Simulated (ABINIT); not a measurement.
# Quasiparticle gap of PtSeS (P3m1) in ABINIT, part 3 of 3

How does a plane-wave GW calculation on PtSeS (P3m1) run from the first input to the gap?

ABINIT 10.8.3; LDA and many-body steps on it, plane waves. Known limits of the many-body steps: not at the basis limit; no spin polarisation; d states lean on the start; no spin-orbit coupling; coarse k mesh.

So far. Step 3 (Bands along the symmetry lines): The gap is 0.379 eV, −0.009 eV from the run before at this level. Step 4 (Empty states on the mesh, 3×3×2 mesh, 72 bands): On this mesh the gap is 0.388 eV.

## (5) Screening, 3×3×2 mesh, 66 bands, screening to 106.1 eV

The RPA dielectric matrix is built and inverted for each q.

This step: RPA screening on LDA, plane waves, norm-conserving pseudopotentials.

Contents of run.abi:

```
acell 3*1.0 Angstrom
rprim 
  3.682483399834 -0.000000000008 0.000000000000
  -1.841241699910 3.189124173275 0.000000000000
  0.000000000000 0.000000000000 5.426380000000
ntypat 3
znucl 78 34 16
natom 3
typat 1 2 3
xred 
  0.333333333333 0.666666666667 0.008069000000
  -0.000000000000 0.000000000000 0.761670000000
  0.666666666667 0.333333333333 0.230261000000
pp_dirpath "pseudos"
pseudos "Pt.upf, Se.upf, S.upf"
ecut 48
ngkpt 3 3 2
nshiftk 1
shiftk 0 0 0
kptopt 1
chksymbreak 0
istwfk *1
occopt 1
irdwfk 1
optdriver 3
nband 66
ecuteps 3.9
inclvkb 2
awtr 1
symchi 1
indata_prefix "in"
outdata_prefix "out"
tmpdata_prefix "tmp"
```

Run with:

```
OMP_NUM_THREADS=1 mpirun -n 4 abinit run.abi > log
```

Numbers of over 12 decimals in the logs are rounded to 6 here.

Output:

```text
.Version 10.8.3 of ABINIT. v10.8.2 released Aug 2026.

 Symmetries : space group P3 m 1 (#156); Bravais hP (primitive hexag.)
[... echo of the input left out ...]
== DATASET  1 ==================================================================
-   mpi_nproc: 4, omp_nthreads: 1 (-1 if OMP is not activated)

--- !DatasetInfo
iteration_state: {dtset: 1, }
dimensions: {natom: 3, nkpt: 6, mband: 66, nsppol: 1, nspinor: 1, nspden: 1, mpw: 6848, }
cutoff_energies: {ecut:  48.0, pawecutdg:  -1.0, }
electrons: {nelect:   4.80000000E+01, charge:   0.00000000E+00, occopt:   1.00000000E+00, tsmear:   1.00000000E-02, }

 SCREENING: Calculation of the susceptibility and dielectric matrices

 Based on a program developped by R.W. Godby, V. Olevano, G. Onida, and L. Reining.
 Incorporated in ABINIT by V. Olevano, G.-M. Rignanese, and M. Torrent.
.Using double precision arithmetic ; gwpc =  8

[... cell and pseudopotentials left out ...]
--------------------------------------------------------------------------------

 ==== K-mesh for the wavefunctions ====
 Number of points in the irreducible wedge :     6
[... list of points left out ...]
 Together with  6 symmetry operations and time-reversal symmetry
 yields    18 points in the full Brillouin Zone.

 ==== Q-mesh for the screening function ====
 Number of points in the irreducible wedge :     6
[... list of points left out ...]
 Together with  6 symmetry operations and time-reversal symmetry
 yields    18 points in the full Brillouin Zone.

 setmesh: FFT mesh size selected  =    25x   25x   45
          total number of points  =        28125

 vcoul_init : cutoff-mode = AUXILIARY_FUNCTION
 q-points for optical limit:   1
     1)      0.000010    0.000020    0.000030

- screening: taking advantage of time-reversal symmetry
- Maximum band index for partially occupied states nbvw = 24
- Remaining bands to be divided among processors   nbcw = 42
- Number of bands treated by each node ~10

 Number of electrons calculated from density =   48.0000; Expected =   48.0000
 average of density, n =  0.111615
 r_s =    1.2884
 omega_plasma =   32.2268 [eV]

 calculating chi0 at frequencies [eV] :
  1    0.000000E+00    0.000000E+00
  2    0.000000E+00    3.222676E+01

--------------------------------------------------------------------------------
  q-point number  1        q = ( 0.000000, 0.000000, 0.000000) [r.l.u.]
--------------------------------------------------------------------------------
[... chi0 elements left out ...]
 For q-point:  0.000010 0.000020 0.000030
  dielectric constant =  12.8279
  dielectric constant without local fields =  15.6219

  Average fulfillment of the sum rule on Im[epsilon] for q-point    1 :     34.79  [%]
[... wings left out ...]
  q-point number  2        q = ( 0.333333, 0.000000, 0.000000) [r.l.u.]
--------------------------------------------------------------------------------
[... chi0 elements left out ...]
  Average fulfillment of the sum rule on Im[epsilon] for q-point    2 :     41.63  [%]

 [... 4 further q-points ...]
```

Run time: 21 s. Hardware: 4 MPI ranks of Intel Xeon Platinum 8259CL at 2.50GHz (Skylake/Cascade Lake), shared host; peak memory 0.96 GiB; 81 s of CPU time.

Numbers from this step:

```yaml
eps_infinity_with_local_fields_on_this_mesh_along_the_program_s_q_direction: 12.83
the_same_without_local_fields: 15.62
plasma_frequency: 32.23 eV
plane_waves_in_the_screening_matrix: 159
```

Local fields lower ε∞ by 18 %. On a Γ-centred mesh this coarse the value itself is usually too large, while a short band sum pulls it down.

## (6) Self-energy, 3×3×2 mesh, 66 bands, screening to 106.1 eV

The self-energy is evaluated for the states that the input lists, and the levels follow from it, in one-shot runs by the linearised quasiparticle equation.

This step: G0W0 on LDA, plane waves, norm-conserving pseudopotentials.

run.abi: that of step 5 with these lines changed.

```diff
@@ -24,8 +24,17 @@
 irdwfk 1
-optdriver 3
+optdriver 4
 nband 66
+gwcalctyp 0
+ecutsigx 48
+symsigma 1
+nkptgw 2
+kptgw 
+  0.0000000000 0.0000000000 0.0000000000
+  0.3333333333 0.3333333333 0.0000000000
+bdgw 
+  22 26
+  23 26
 ecuteps 3.9
-inclvkb 2
-awtr 1
-symchi 1
+irdscr 1
+ppmodel 1
 indata_prefix "in"
```

Output:

```text
.Version 10.8.3 of ABINIT. v10.8.2 released Aug 2026.

 Symmetries : space group P3 m 1 (#156); Bravais hP (primitive hexag.)
[... echo of the input left out ...]
== DATASET  1 ==================================================================
-   mpi_nproc: 4, omp_nthreads: 1 (-1 if OMP is not activated)

--- !DatasetInfo
iteration_state: {dtset: 1, }
dimensions: {natom: 3, nkpt: 6, mband: 66, nsppol: 1, nspinor: 1, nspden: 1, mpw: 6848, }
cutoff_energies: {ecut:  48.0, pawecutdg:  -1.0, }
electrons: {nelect:   4.80000000E+01, charge:   0.00000000E+00, occopt:   1.00000000E+00, tsmear:   1.00000000E-02, }

 SIGMA: Calculation of the GW corrections

 Based on a program developped by R.W. Godby, V. Olevano, G. Onida, and L. Reining.
 Incorporated in ABINIT by V. Olevano, G.-M. Rignanese, and M. Torrent.
.Using double precision arithmetic ; gwpc =  8

[... cell and pseudopotentials left out ...]
--------------------------------------------------------------------------------

 ==== K-mesh for the wavefunctions ====
 Number of points in the irreducible wedge :     6
[... list of points left out ...]
 Together with  6 symmetry operations and time-reversal symmetry
 yields    18 points in the full Brillouin Zone.

 ==== Q-mesh for screening function ====
 Number of points in the irreducible wedge :     6
[... list of points left out ...]
 Together with  6 symmetry operations and time-reversal symmetry
 yields    18 points in the full Brillouin Zone.

 vcoul_init : cutoff-mode = AUXILIARY_FUNCTION
 q-points for optical limit:   1
     1)      0.000010    0.000020    0.000030
 setmesh: FFT mesh size selected  =    40x   40x   64
          total number of points  =       102400

 Number of electrons calculated from density =   48.0000; Expected =   48.0000
 average of density, n =  0.111615
 r_s =    1.2884
 omega_plasma =   32.2268 [eV]

 === KS Band Gaps ===
  >>>> For spin  1
   Minimum direct gap =   1.6971 [eV], located at k-point      :   0.3333  0.3333  0.0000
   Fundamental gap    =   0.3882 [eV], Top of valence bands at :   0.0000  0.0000  0.0000
                                       Bottom of conduction at :   0.3333  0.3333  0.0000
 SIGMA fundamental parameters:
 PLASMON POLE MODEL  1
 number of plane-waves for SigmaX                 6775
 number of plane-waves for SigmaC and W            159
 number of plane-waves for wavefunctions          6775
 number of bands                                    66
 number of independent spin polarizations            1
 number of spinorial components                      1
 number of k-points in IBZ                           6
 number of q-points in IBZ                           6
 number of symmetry operations                       6
 number of k-points in BZ                           18
 number of q-points in BZ                           18
 number of frequencies for dSigma/dE                 9
 frequency step for dSigma/dE [eV]                0.25
 number of omega for Sigma on real axis              0
 max omega for Sigma on real axis  [eV]           0.00
 zcut for avoiding poles [eV]                     0.10

 EPSILON^-1 parameters (SCR file):
 dimension of the eps^-1 matrix on file            159
 dimension of the eps^-1 matrix used               159
 number of plane-waves for wavefunctions          6775
 number of bands                                    66
 number of q-points in IBZ                           6
 number of frequencies                               2
 number of real frequencies                          1
 number of imag frequencies                          1

 matrix elements of self-energy operator (all in [eV])

 Perturbative Calculation

--- !SelfEnergy_ee
iteration_state: {dtset: 1, }
kpoint     : [   0.000,    0.000,    0.000, ]
spin       : 1
KS_gap     :    1.982
QP_gap     :    2.813
Delta_QP_KS:    0.831
data: !SigmaeeData |
     Band     E0 <VxcDFT>   SigX SigC(E0)      Z dSigC/dE  Sig(E)    E-E0       E
       22   5.895 -14.626 -16.282   2.013   0.790  -0.266 -14.344   0.282   6.177
       23   5.895 -14.626 -16.282   2.013   0.790  -0.266 -14.344   0.282   6.177
       24   6.746 -14.348 -15.347   1.455   0.786  -0.272 -13.990   0.358   7.105
       25   8.728 -17.206 -13.455  -2.248   0.792  -0.263 -16.016   1.190   9.918
       26   8.728 -17.206 -13.455  -2.248   0.792  -0.263 -16.016   1.190   9.918

--- !SelfEnergy_ee
iteration_state: {dtset: 1, }
kpoint     : [   0.333,    0.333,    0.000, ]
spin       : 1
KS_gap     :    1.697
QP_gap     :    2.420
Delta_QP_KS:    0.723
data: !SigmaeeData |
     Band     E0 <VxcDFT>   SigX SigC(E0)      Z dSigC/dE  Sig(E)    E-E0       E
       23   5.211 -17.896 -20.958   3.732   0.785  -0.274 -17.370   0.526   5.738
       24   5.437 -17.535 -20.750   3.741   0.781  -0.281 -17.124   0.411   5.848
       25   7.135 -17.021 -13.337  -2.257   0.795  -0.259 -15.888   1.133   8.268
       26   7.438 -16.935 -13.182  -2.344   0.794  -0.259 -15.816   1.119   8.557

== END DATASET(S) ==============================================================
================================================================================

 -outvars: echo values of variables after computation  --------
           etotal      0.0000000000E+00
            nband          66
             nkpt           6
          spgroup         156
 [... the other variables as echoed above ...]

 Calculation completed.
```

Wall time 7.7 s (4 MPI ranks); peak memory 0.68 GiB.

This step gave:

```
G0W0 gap on the points computed              : 1.163 eV
starting gap on the mesh                     : 0.3883 eV
k of the valence top                         : 0, 0, 0
k of the conduction bottom                   : 0.3333, 0.3333, 0
Z at the valence top                         : 0.786
Z at the conduction bottom                   : 0.795
least direct G0W0 gap on the computed points : 2.420 eV
```

The gap on the mesh goes from 0.39 eV to 1.16 eV, a correction of +0.77 eV.

Limits: finite bands, cutoff and mesh; no spin polarisation; d states lean on the start; no spin-orbit coupling; coarse k mesh. v1 is the top filled band, c1 the lowest empty one. Levels before and after the correction, in eV, zero at the valence-band top of each column:

|  | conduction bottom | valence top |
| --- | --- | --- |
| Kohn-Sham | 0.39 | 0.00 |
| G0W0 | 1.16 | 0.00 |

|  | level | energy (eV) |
| --- | --- | --- |
| Kohn-Sham | Γ v3-v2 | -0.851 |
| Kohn-Sham | Γ v1 | 0.000 |
| Kohn-Sham | Γ c1-c2 | 1.982 |
| Kohn-Sham | (0.333 0.333 0) v2 | -1.535 |
| Kohn-Sham | (0.333 0.333 0) v1 | -1.309 |
| Kohn-Sham | (0.333 0.333 0) c1 | 0.388 |
| Kohn-Sham | (0.333 0.333 0) c2 | 0.692 |
| G0W0 | Γ v3-v2 | -0.928 |
| G0W0 | Γ v1 | 0.000 |
| G0W0 | Γ c1-c2 | 2.813 |
| G0W0 | (0.333 0.333 0) v2 | -1.367 |
| G0W0 | (0.333 0.333 0) v1 | -1.257 |
| G0W0 | (0.333 0.333 0) c1 | 1.163 |
| G0W0 | (0.333 0.333 0) c2 | 1.452 |

## (7) Where the time went

Times are wall times on 4 MPI ranks of Intel Xeon Platinum 8259CL at 2.50GHz (Skylake/Cascade Lake), shared host, good to a factor of about two.

| step | time | share | memory (GiB) |
| --- | --- | --- | --- |
| ground state | 1.7 min | 33 % | 0.46 |
| bands along the symmetry lines | 2.1 min | 42 % | 0.58 |
| empty states on the mesh | 45 s | 15 % | 0.38 |
| screening | 21 s | 7 % | 0.96 |
| self-energy | 7.7 s | 3 % | 0.68 |

## (8) What came out

| Quantity | Value |
| --- | --- |
| LDA gap | 0.38 eV, indirect |
| G0W0 gap on the mesh | 1.16 eV |
| GW settings | 3×3×2 mesh, 66 bands, screening to 106.1 eV, Godby-Needs plasmon pole |
| known limits | not at the basis limit; no spin polarisation; d states lean on the start; no spin-orbit coupling; coarse k mesh |

In words: G0W0 moves the gap on the mesh from 0.39 eV to 1.16 eV (+0.77 eV), with Z of 0.79 and 0.80 at the edges. Local fields lower the RPA ε∞ on this mesh from 15.62 to 12.83; a Γ-centred mesh this coarse tends to raise both, most where the direct gap is narrow, while a short band sum lowers them. Only 2 of the mesh's irreducible points were corrected, so a valley elsewhere could overtake. Bands and cutoff are finite, so the gap is not at the basis limit. The miss can reach some tenths of an eV and take either sign; the mesh is an error of its own. In the G0W0 run levels were corrected at 2 k points alone, so a gap called «on the mesh» is the least over those, and an edge elsewhere would be missed. The 3×3×2 mesh is coarse for this cell, which bears on the long-range parts of exchange and screening. The runs have no spin polarisation. For a closed low-spin shell that is the natural state; where a d or f shell is open it is a constraint, and the gap is then not the crystal's own. With d states at the gap, one-shot GW leans hard on its start. The many-body steps are scalar-relativistic: spin-orbit coupling is not in them.

[Paths, hosts, dates, memory and timing lines, banners, echoed tables and standing remarks are left out of the program output.]

[Logs are printed without paths, hosts, clocks, repeated set-up lines and the standing remarks that a program may print on its own settings, such as how far it seeks lower states.]

[Runs of the session that timed out or met a known fault of the program may be left out.]

[Hosts, paths, dates, database ids (printed as entryN), source tags and the programs' standing remarks are cut or masked in the printed files.]

[G0W0 gaps are taken among the corrected bands and points alone; a level outside them can change the order at an edge.]

[Where the unnamed code stands beside ABINIT at settings called matched, ABINIT's density can come from a denser mesh and the files from another edition; pairs whose starting gaps differed by over 0.03 eV were left out, so agreement reads better than it is.]
